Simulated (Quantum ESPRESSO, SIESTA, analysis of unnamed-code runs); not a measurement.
# V_Ca in CaF2 (Fm-3m): how far do the levels depend on the basis and the k-points? (SIESTA), part 2 of 3

Question: at which Fermi levels does V_Ca in CaF2 (Fm-3m) change its charge, and how much of the answer depends on the basis and the k-points? The model is a cell of 81 host atoms with 1 Ca taken out.

SIESTA 5.4.2; SIESTA numerical-orbital DFT, PBEsol, DZP basis, PseudoDojo 0.4.1 potentials converted to PSML; charged supercells in a uniform background, point-charge correction with alignment at far sites.

So far. Step 2 (Band edges): The gap at this level is 6.52 eV.

## (3) Relaxing each charge state

Level of this step: SIESTA numerical-orbital DFT, PBEsol, DZP basis, PseudoDojo 0.4.1 potentials converted to PSML; relaxation of all atoms of a defect supercell (SIESTA).

Each state starts from the atoms near the defect displaced at random, so that no symmetry of the ideal site is imposed. An odd electron count needs spin polarisation, and the total moment is held fixed to keep the state apart from its neighbours in spin. Basis functions without a nucleus stand at the vacant site, for electrons that may collect there. Charge 0 is shown in full.

Input file defect.fdf:

```
SystemName                      Ca13F27
SystemLabel                     defect
NumberOfSpecies                 3
NumberOfAtoms                   81
%block ChemicalSpeciesLabel
  1   20 Ca
  2    9 F
  3  -20 Ca_ghost
%endblock ChemicalSpeciesLabel
LatticeConstant                 1.0 Ang
%block LatticeVectors
     0.000474000     8.266131000     8.266131000
     8.266131000     0.000474000     8.266131000
     8.266131000     8.266131000     0.000474000
%endblock LatticeVectors
AtomicCoordinatesFormat         Fractional
%block AtomicCoordinatesAndAtomicSpecies
     0.000000000     0.000000000     0.000000000  1
     0.250000423     0.250000423     0.250000423  2
     0.083332910     0.083332910     0.083332910  2
     0.000000000     0.000000000     0.333333333  1
     0.250000423     0.250000423     0.583333757  2
     0.083332910     0.083332910     0.416666243  2
     0.001250571    -0.003510643     0.664622968  1
     0.250000423     0.250000423     0.916667090  2
     0.083332910     0.083332910     0.749999577  2
     0.000000000     0.333333333     0.000000000  1
     0.250000423     0.583333757     0.250000423  2
     0.083332910     0.416666243     0.083332910  2
     0.002492878     0.335710085     0.333434876  1
     0.250000423     0.583333757     0.583333757  2
     0.083332910     0.416666243     0.416666243  2
    -0.000574210     0.328980273     0.667522467  1
     0.250000423     0.583333757     0.916667090  2
     0.083332910     0.416666243     0.749999577  2
     0.000000000     0.666666667     0.000000000  1
     0.250000423     0.916667090     0.250000423  2
     0.083332910     0.749999577     0.083332910  2
     0.000000000     0.666666667     0.333333333  1
     0.250000423     0.916667090     0.583333757  2
     0.083332910     0.749999577     0.416666243  2
     0.000000000     0.666666667     0.666666667  1
     0.250000423     0.916667090     0.916667090  2
     0.083332910     0.749999577     0.749999577  2
     0.333333333     0.000000000     0.000000000  1
     0.583333757     0.250000423     0.250000423  2
     0.416666243     0.083332910     0.083332910  2
     0.333333333     0.000000000     0.333333333  1
     0.582604589     0.247226450     0.588419149  2
     0.416666243     0.083332910     0.416666243  2
     0.333333333     0.000000000     0.666666667  1
     0.581591424     0.248911652     0.921848405  2
     0.416666243     0.083332910     0.749999577  2
     0.333579939     0.328352294     0.001861732  1
     0.583333757     0.583333757     0.250000423  2
     0.416666243     0.416666243     0.083332910  2
     0.333333333     0.333333333     0.333333333  1
     0.584291496     0.585736529     0.578171111  2
     0.416666243     0.416666243     0.416666243  2
     0.331916598     0.337213060     0.668307059  1
     0.583333757     0.583333757     0.916667090  2
     0.417089126     0.411603982     0.752427815  2
     0.333333333     0.666666667     0.000000000  1
     0.583333757     0.916667090     0.250000423  2
     0.416666243     0.749999577     0.083332910  2
     0.333333333     0.666666667     0.333333333  1
     0.583333757     0.916667090     0.583333757  2
     0.416666243     0.749999577     0.416666243  2
     0.332473219     0.663029780     0.671416533  1
     0.583333757     0.916667090     0.916667090  2
     0.416666243     0.749999577     0.749999577  2
     0.670009261    -0.004523056    -0.000869776  1
     0.916667090     0.250000423     0.250000423  2
     0.749999577     0.083332910     0.083332910  2
     0.666666667     0.000000000     0.333333333  1
     0.920334708     0.249103587     0.578907236  2
     0.749999577     0.083332910     0.416666243  2
     0.662361816     0.003653007     0.668493082  1
     0.916667090     0.250000423     0.916667090  2
     0.753219716     0.084955948     0.745142809  2
     0.665255362     0.330041121     0.004871673  1
     0.916667090     0.583333757     0.250000423  2
     0.749999577     0.416666243     0.083332910  2
     0.667084710     0.337785003     0.329358579  1
     0.916667090     0.583333757     0.583333757  2
     0.753692756     0.416567521     0.411998276  2
     0.916667090     0.583333757     0.916667090  2
     0.752249557     0.420106749     0.745831253  2
     0.666666667     0.666666667     0.000000000  1
     0.916667090     0.916667090     0.250000423  2
     0.749999577     0.749999577     0.083332910  2
     0.667285814     0.664455584     0.338005536  1
     0.916667090     0.916667090     0.583333757  2
     0.749999577     0.749999577     0.416666243  2
     0.671321338     0.667254436     0.663398145  1
     0.916667090     0.916667090     0.916667090  2
     0.749999577     0.749999577     0.749999577  2
     0.666666667     0.333333333     0.666666667  3
%endblock AtomicCoordinatesAndAtomicSpecies
%block kgrid.MonkhorstPack
    1   0   0  0.25
    0   1   0  0.25
    0   0   1  0.25
%endblock kgrid.MonkhorstPack
XC.Functional                   GGA
XC.Authors                      PBEsol
PAO.BasisSize                   DZP
PAO.EnergyShift                 0.005 Ry
Mesh.Cutoff                     300 Ry
Spin                            polarized
%block DM.InitSpin
    35   0.400
    45   0.400
    59   0.400
    63   0.400
    69   0.400
%endblock DM.InitSpin
Spin.Fix                        true
Spin.Total                      2.0
OccupationFunction              FD
ElectronicTemperature           0.01 eV
MaxSCFIterations                150
SCF.MustConverge                true
SCF.Mixer.Method                Pulay
SCF.Mixer.Weight                0.1
SCF.Mixer.History               10
SCF.DM.Tolerance                3.0e-4
SCF.H.Tolerance                 3.0e-3 eV
WriteForces                     true
Charge.Mulliken                 end
SaveRho                         true
SaveElectrostaticPotential      true
Charge.Hirshfeld                end
Charge.Voronoi                  end
MD.TypeOfRun                    Broyden
MD.Steps                        90
MD.MaxForceTol                  0.04 eV/Ang
MD.MaxDispl                     0.15 Ang
WriteCoorStep                   true
AtomCoorFormatOut               Fractional
%block Geometry.Constraints
  atom [81]
%endblock Geometry.Constraints
```

Run with:

```console
OMP_NUM_THREADS=1 siesta defect.fdf > defect.out
```

Output:

```text
Version         : 5.4.2

                           ***********************
                           *  WELCOME TO SIESTA  *
                           ***********************

[...]
reinit: Reading from file defect.fdf

reinit: -----------------------------------------------------------------------
reinit: System Name: Ca13F27
reinit: -----------------------------------------------------------------------
reinit: System Label: defect
reinit: -----------------------------------------------------------------------

[...]
initatom: Reading input for the pseudopotentials and atomic orbitals ----------
Species number:   1 Atomic number:   20 Label: Ca
Species number:   2 Atomic number:    9 Label: F
Species number:   3 Atomic number:  -20 Label: Ca_ghost (floating PAOs)

[... pseudopotential checks and orbital generation ...]

prinput: Basis input

PAO.BasisType split

%block ChemicalSpeciesLabel
    1   20 Ca                      # Species index, atomic number, species label
    2    9 F                       # Species index, atomic number, species label
    3  -20 Ca_ghost                # Species index, atomic number, species label
%endblock ChemicalSpeciesLabel

%block PAO.Basis                 # Define Basis set
# WARNING: This information might be incomplete!
Ca                    4                    # Species label, number of l-shells
 n=3   0   1                         # n, l, Nzeta
   3.400
   1.000
 n=4   0   2                         # n, l, Nzeta
   9.113      6.702
   1.000      1.000
 n=3   1   1                         # n, l, Nzeta
   3.897
   1.000
 n=4   1   1                         # n, l, Nzeta
   9.113
   1.000
F                     2                    # Species label, number of l-shells
 n=2   0   2                         # n, l, Nzeta
   3.462      2.100
   1.000      1.000
 n=2   1   2 P   1                   # n, l, Nzeta, Polarization, NzetaPol
   4.300      2.583
   1.000      1.000
Ca_ghost              4                    # Species label, number of l-shells
 n=3   0   1                         # n, l, Nzeta
   3.400
   1.000
 n=4   0   2                         # n, l, Nzeta
   9.113      6.702
   1.000      1.000
 n=3   1   1                         # n, l, Nzeta
   3.897
   1.000
 n=4   1   1                         # n, l, Nzeta
   9.113
   1.000
%endblock PAO.Basis

prinput: ----------------------------------------------------------------------

coor:   Atomic-coordinates input format  =     Fractional

[...]
siesta: System type = bulk

initatomlists: Number of atoms, orbitals, and projectors:     81   945  1170

[... echo of the settings ...]

siesta: k-grid: Number of k-points = 1
siesta: k-points from Monkhorst-Pack grid
siesta: k-cutoff (effective) =     5.845 Ang
siesta: k-point supercell and displacements
siesta: k-grid:     1     0     0      0.250
siesta: k-grid:     0     1     0      0.250
siesta: k-grid:     0     0     1      0.250

diag: Algorithm                                     = D&C
diag: Absolute tolerance                            =  0.100E-15
diag: Orthogonalization factor                      =  0.100E-05

superc: Internal auxiliary supercell:     3 x     3 x     3  =      27
superc: Number of atoms, orbitals, and projectors:   2187  25515  31590

siesta: Constraint (1): pos
  [ 81 ]

                     ====================================
                        Begin Broyden opt. move =      0
                     ====================================

[...]
superc: Internal auxiliary supercell:     3 x     3 x     3  =      27
superc: Number of atoms, orbitals, and projectors:   2187  25515  31590

outcell: Unit cell vectors (Ang):
        0.000474    8.266131    8.266131
        8.266131    0.000474    8.266131
        8.266131    8.266131    0.000474

outcell: Cell vector modules (Ang)   :   11.690075   11.690075   11.690075
outcell: Cell angles (23,13,12) (deg):     59.9962     59.9962     59.9962
outcell: Cell volume (Ang**3)        :   1129.5345
[...]
Initializing Density Matrix...

[...]
DM filled with atomic data (user-defined):

InitMesh: MESH = 100 x 100 x 100 = 1000000
InitMesh: Mesh cutoff (required, used) =   300.000   303.343 Ry

[...]
iscf     Eharris(eV)        E_KS(eV)     FreeEng(eV)     dDmax     Ef_up Ef_dn(eV) dHmax(eV)
   scf:    1   -63459.174208   -63525.461235   -63525.464870  0.626011-11.096559-11.188224  8.935353
[...]
scf:    2   -63537.554062   -63536.247643   -63536.249189  0.241891-10.476134-10.829221  9.064773
[...]
scf:    3   -63538.822565   -63542.665397   -63542.668142  0.259383-10.553419-10.590038  7.796636
[...]
scf:    4   -63543.491829   -63550.352277   -63550.355371  0.272108 -9.614085 -9.689838 10.943832
[...]
scf:    5   -63554.649983   -63555.057803   -63555.071736  0.272110 -9.541722 -9.603412  2.922124
[...]
scf:    6   -63555.234454   -63555.150416   -63555.165049  0.010420 -9.541559 -9.603143  2.636169
[...]
scf:    7   -63555.239654   -63555.239071   -63555.254004  0.030679 -9.534985 -9.590453  1.944611
[...]
scf:    8   -63554.051771   -63555.118442   -63555.130916  0.102224 -9.471824 -9.504172  3.472041
[...]
scf:    9   -63554.277228   -63554.826333   -63554.836596  0.050641 -9.436321 -9.404167  4.517539
[...]
scf:   14   -63556.176789   -63556.176788   -63556.195886  0.000089 -9.570577 -9.657967  0.005384
[...]
scf:   15   -63556.176789   -63556.176788   -63556.195887  0.000073 -9.570556 -9.657967  0.001496
     spin moment: {S} , |S| = {        0.0        0.0    2.00000 }     2.00000

SCF Convergence by DM+H criterion
[...]
SCF cycle converged after 15 iterations

[...]
siesta: E_KS(eV) =           -63556.1768

siesta: Atomic forces (eV/Ang):
     1    0.008497    0.025948   -0.000913
     2    0.002845   -0.011259   -0.001938
     3   -0.000326    0.011962   -0.003001
     4   -0.021784   -0.000272   -0.003071
     5   -0.000103    0.001907    0.000419
     6    0.000225   -0.006952    0.002328
     7   -0.003350    0.008016   -0.001843
     8   -0.009629   -0.003834   -0.006447
     9    0.000658    0.006466   -0.004435
    10   -0.001350    0.006148   -0.001324
[...]
77   -0.007539    0.003439    0.005455
    78   -0.000574   -0.007870    0.004376
    79    0.006541    0.009484    0.002741
    80    0.005832    0.002598    0.006098
    81   -0.000930    0.003240    0.000311
   Tot   -0.003480   -0.083540   -0.006084
   Max    0.026532
   Res    0.006894    sqrt( Sum f_i^2 / 3N )
   Max    0.026532    constrained

Stress tensor Voigt[x,y,z,yz,xz,xy] (kbar):       -3.44       -3.32       -3.60       -0.08       -0.10       -0.15
[...]
outcoor: Relaxed atomic coordinates (fractional):
    0.00022066   -0.00025245   -0.00020208   1       1  Ca
    0.25058536    0.24943928    0.25025064   2       2  F
    0.08340555    0.08267838    0.08324472   2       3  F
    0.00023395   -0.00017324    0.33319778   1       4  Ca
    0.25012051    0.24973028    0.58341160   2       5  F
    0.08502946    0.08173003    0.41511815   2       6  F
    0.00036862   -0.00027458    0.66639331   1       7  Ca
    0.24860046    0.24846552    0.91826043   2       8  F
    0.08469725    0.08201411    0.75099043   2       9  F
   -0.00030046    0.33379758   -0.00023333   1      10  Ca
    0.25021187    0.58380518    0.25000088   2      11  F
    0.08348903    0.41641939    0.08321904   2      12  F
    0.00041569    0.33312955    0.33302748   1      13  Ca
    0.24886345    0.58398553    0.58249625   2      14  F
    0.08497189    0.41792968    0.41489192   2      15  F
    0.00012712    0.33347011    0.66627588   1      16  Ca
[...]
0.00022924    0.66612711   -0.00042824   1      19  Ca
[...]
0.00043284    0.66676557    0.33315376   1      22  Ca
[...]
-0.00001631    0.66634253    0.66724169   1      25  Ca
[...]
0.33329693   -0.00039827    0.00017270   1      28  Ca
[...]
0.66663752    0.33322526    0.00012428   1      64  Ca
[...]
0.66667842    0.33366675    0.33336041   1      67  Ca
[...]
0.66729807    0.66648877   -0.00024347   1      72  Ca
[...]
0.75031417    0.74988363    0.08303294   2      74  F
    0.66715279    0.66666332    0.33311828   1      75  Ca
    0.91803007    0.91540181    0.58213056   2      76  F
    0.75143320    0.75144040    0.41516595   2      77  F
    0.66682876    0.66669253    0.66665411   1      78  Ca
    0.91806595    0.91522774    0.91763214   2      79  F
    0.75017369    0.74989237    0.74993136   2      80  F
    0.66666667    0.33333333    0.66666667   3      81  Ca_ghost

[...]
siesta: Final energy (eV):
siesta:  Band Struct. =  -13509.020060
siesta:       Kinetic =   33190.163099
siesta:       Hartree =   17074.227434
[...]
siesta:         Exch. =  -12274.155143
siesta:         Corr. =    -895.723406
[...]
siesta:   Exch.-corr. =  -13169.878549
siesta:  Ion-electron =  -66842.797861
siesta:       Ion-ion =  -33807.890912
[...]
siesta:         Total =  -63556.176788
siesta:      Fermi_up =      -9.570556
siesta:      Fermi_dn =      -9.657967

siesta: Stress tensor (static) (eV/Ang**3):
siesta:    -0.002145   -0.000095   -0.000065
siesta:    -0.000095   -0.002075   -0.000052
siesta:    -0.000065   -0.000052   -0.002247

siesta: Cell volume =       1129.534472 Ang**3

siesta: Pressure (static):
siesta:                Solid            Molecule  Units
siesta:           0.00002348          0.00002104  Ry/Bohr**3
siesta:           0.00215570          0.00193180  eV/Ang**3
siesta:           3.45381957          3.09508355  kBar

[...]
mulliken: Qtot =      320.000

[...]
mulliken: Qtot =      318.000

Mulliken Atomic Populations:
Atom #   charge [q] valence [e]      Sz [e]  Species
     1     1.293186    8.706814   -0.001001  Ca
     2    -0.646223    7.646223    0.001347  F
     3    -0.639776    7.639776    0.013085  F
     4     1.293155    8.706845   -0.000983  Ca
     5    -0.646415    7.646415    0.001547  F
     6    -0.637822    7.637822    0.019591  F
     7     1.304318    8.695682   -0.003725  Ca
     8    -0.637511    7.637511    0.019877  F
     9    -0.636934    7.636934    0.020541  F
    10     1.302505    8.697495   -0.000497  Ca
    11    -0.639903    7.639903    0.013103  F
    12    -0.646684    7.646684    0.001303  F
    13     1.304147    8.695853   -0.003645  Ca
    14    -0.637413    7.637413    0.020188  F
    15    -0.637465    7.637465    0.019961  F
    16     1.304484    8.695516   -0.003411  Ca
[...]
19     1.302220    8.697780   -0.000611  Ca
[...]
22     1.293136    8.706864   -0.001000  Ca
[...]
25     1.302715    8.697285   -0.000482  Ca
[...]
28     1.293312    8.706688   -0.000999  Ca
[...]
64     1.304796    8.695204   -0.003443  Ca
[...]
67     1.305168    8.694832   -0.003403  Ca
[...]
72     1.302749    8.697251   -0.000496  Ca
[...]
74    -0.646482    7.646482    0.001326  F
    75     1.304520    8.695480   -0.003661  Ca
    76    -0.637332    7.637332    0.020128  F
    77    -0.637020    7.637020    0.020307  F
    78     1.304570    8.695430   -0.003396  Ca
    79    -0.636889    7.636889    0.020378  F
    80    -0.646272    7.646272    0.001558  F
    81     9.744309    0.255691   -0.020419  Ca_ghost
 Total    10.000000                2.000000

[...]
Job completed
```

The steps and moves of this run count from the displaced start.

Relaxation path:

| step | energy less that of the first step (eV) | largest force (eV/Å) |
| --- | --- | --- |
| 0 | 0.0000 | 0.7463 |
| 1 | -0.1295 | 0.6183 |
| 2 | -0.3647 | 0.3771 |
| 3 | -0.4272 | 0.2830 |
| 4 | -0.4823 | 0.1709 |
| 5 | -0.5198 | 0.0686 |
| 6 | -0.5255 | 0.0487 |
| 7 | -0.5325 | 0.0273 |

The atoms that moved most (Å):

| atom | dx | dy | dz | length |
| --- | --- | --- | --- | --- |
| F63 | -0.077 | 0.118 | -0.144 | 0.202 |
| F32 | -0.119 | -0.138 | -0.071 | 0.196 |
| F45 | 0.124 | -0.124 | -0.067 | 0.188 |
| F71 | 0.108 | 0.117 | 0.053 | 0.168 |
| F41 | 0.123 | -0.064 | 0.078 | 0.159 |
| F59 | -0.066 | 0.113 | 0.085 | 0.156 |
| F69 | -0.066 | -0.096 | 0.080 | 0.141 |
| F35 | 0.071 | 0.077 | -0.083 | 0.134 |

The atoms nearest to the centre after the run:

| atom | distance (Å) |
| --- | --- |
| F32 | 2.561 |
| F71 | 2.561 |
| F41 | 2.562 |
| F45 | 2.564 |
| F63 | 2.566 |
| F35 | 2.569 |
| F69 | 2.570 |
| F59 | 2.573 |

Energies on the run's own zero. States near gap, by row:

| spin | k | band | energy (eV) | filled by count |
| --- | --- | --- | --- | --- |
| up | 0 | 316 | -9.91 | 1 |
| up | 0 | 317 | -9.909 | 1 |
| up | 0 | 318 | -9.873 | 1 |
| up | 0 | 319 | -9.873 | 1 |
| up | 0 | 320 | -9.87 | 1 |
| up | 0 | 321 | -2.895 | 0 |
| up | 0 | 322 | -1.612 | 0 |
| up | 0 | 323 | -0.9332 | 0 |
| up | 0 | 324 | -0.9326 | 0 |
| down | 0 | 314 | -9.815 | 1 |
| down | 0 | 315 | -9.803 | 1 |
| down | 0 | 316 | -9.803 | 1 |
| down | 0 | 317 | -9.666 | 1 |
| down | 0 | 318 | -9.665 | 1 |
| down | 0 | 319 | -9.664 | 0 |
| down | 0 | 320 | -9.572 | 0 |
| down | 0 | 321 | -2.887 | 0 |
| down | 0 | 322 | -1.602 | 0 |

Spin density in the ac plane at fractional y = 0.333, through the centre, with atoms of Ca within 0.45 Å of it.

Ten even steps from '0' (-0.68 × 1e-3 e/Å³) to '9' (8.54 × 1e-3 e/Å³), each cell a mean:
```
000000000000000000000000000000000
000000111000000000000000000121100
000000133100000003861000000024210
000000012100000001573000000001210
000000000000004520021001440000000
000000000000004962000001586000000
000000000000001342100000133100000
000000000000000000000000000000000
000000000000000001100000000110000
000000000000000003751000001364000
000000000000000001694100100278200
000100000000010000022001331012100
001310000000013200000001595100000
001321000000002310000000144100000
000110000000000110000000000000000
000000000000000000000000000000000
000000000000000000000000000000000
000000000000000000000000000122100
000000000000000000000000000023210
000000000000000000000000000001110
000000000000012100000000000000000
000000000000013310000000000000000
000000000000000110000000000000000
000000000000000000000000000000000
```
Columns run along a (11.7 Å), rows up along c (11.7 Å). Atoms in or near the plane, at fractional coordinates: Ca at (0.00, 0.00), Ca at (0.00, 0.33), Ca at (0.00, 0.67), Ca at (0.33, 0.00), Ca at (0.33, 0.33), Ca at (0.33, 0.67), Ca at (0.67, 0.00), Ca at (0.67, 0.33).

(Part 2 of 3 ends here.)

[Logs are printed without paths, hosts, clocks, repeated set-up lines and the standing remarks that a program may print on its own settings, such as how far it seeks lower states.]

[Hosts, paths, dates, database ids (printed as entryN), source tags and the programs' standing remarks are cut or masked in the printed files.]

[For some hosts the program warned that the k-mesh of the response run may be too coarse for force constants and the static dielectric constant; such warnings are not shown here.]

[Charge tables in the logs are Mulliken or Hirshfeld populations, whose sizes and signs can differ; where basis functions stand at a vacancy, SIESTA counts their charge against the missing atom's valence.]

[In relaxation paths of CP2K, step 0 can be the structure after the first move, since the trajectory file begins there, and the last row can be the final structure solved once more.]

[This study's Quantum ESPRESSO runs used version 7.5.]
